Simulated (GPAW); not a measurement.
# Calculated records

## Energy-loss spectra of GaP at finite momentum

The structure is cubic, space group F-43m (No. 216). The conventional cell has a = 5.451 Å, b = 5.451 Å, c = 5.451 Å, α = 90.00°, β = 90.00°, γ = 90.00°. Nearest to Ga lie 4 P at 2.36 Å. P has 4 Ga at 2.36 Å nearest. Farther neighbours are not listed.

```xyz
2
Lattice="0.0000 2.7252 2.7252 2.7252 0.0000 2.7252 2.7252 2.7252 0.0000" Properties=species:S:1:pos:R:3 pbc="T T T"
Ga    0.0000    0.0000    0.0000
P     4.0879    4.0879    4.0879
```

```yaml
method: DFT, PBE, plane-wave PAW (GPAW data sets), scalar-relativistic, RPA, finite momentum transfer (and 3 further levels or steps)
program: GPAW 26.7.0
settings_of_one_run: response mesh 15×15×15, line width 0.2 eV, local field cutoff 60 eV, cutoff 500 eV, momentum 0.133 Å⁻¹, RPA kernel
cost: 4 runs, 5.5 min in all on 1 thread of Arm Neoverse V1, shared host (the runs of this entry)
notes: The window ends at 36 eV, and stronger loss can lie above it. Excitons are missing, and the PBE gap shifts the onset of loss.
centre_of_weight_of_the_strongest_loss_peak_in_the_window: 17.4 eV
centre_of_weight_of_the_strongest_loss_peak_in_the_window: 17.6 eV
```

The centre of weight of the loss peak changes by under 1 % in “loss with ALDA”. At q = 0.13 Å⁻¹ the loss function has distinct maxima near 17.4 eV and 18.7 eV. 

### Energy-loss spectra of GaN at finite momentum

It takes space group P6_3mc (No. 186, hexagonal). Conventional cell: a = 3.180 Å, b = 3.180 Å, c = 5.166 Å, α = 90.00°, β = 90.00°, γ = 120.00°. Ga has 4 N at 1.94 to 1.95 Å nearest. N has 4 Ga at 1.94 to 1.95 Å nearest. Farther neighbours and most contacts between anions are not listed.

```yaml
method: DFT, PBE, plane-wave PAW (GPAW data sets), scalar-relativistic, RPA, finite momentum transfer (and 3 further levels or steps)
program: GPAW 26.7.0
settings_of_one_run: response mesh 15×15×8, line width 0.2 eV, local field cutoff 60 eV, cutoff 500 eV, momentum 0.152 Å⁻¹, RPA kernel
cost: 4 runs, 18 min in all on 1 thread of Arm Neoverse V1, shared host (the runs of this entry)
notes: The database entry behind the starting cell differs from later determinations by our own check (about 0.3 % short, ideal inner coordinate). The window ends at 36 eV, and stronger loss can lie above it. Excitons are missing, and the PBE gap shifts the onset of loss.
centre_of_weight_of_the_strongest_loss_peak_in_the_window: 21.3 eV
centre_of_weight_of_the_strongest_loss_peak_in_the_window: 21.3 eV
```

The centre of weight of the loss peak changes by under 1 % in “loss with ALDA”. At q = 0.15 Å⁻¹ the loss function has distinct maxima near 21.9 eV. 

[Machine, clock and banner lines and Python warnings are left out of the logs.]

[Logs are printed without paths, hosts, clocks, repeated set-up lines and the standing remarks that a program may print on its own settings, such as how far it seeks lower states.]

[Hosts, paths, dates, database ids (printed as entryN), source tags and the programs' standing remarks are cut or masked in the printed files.]
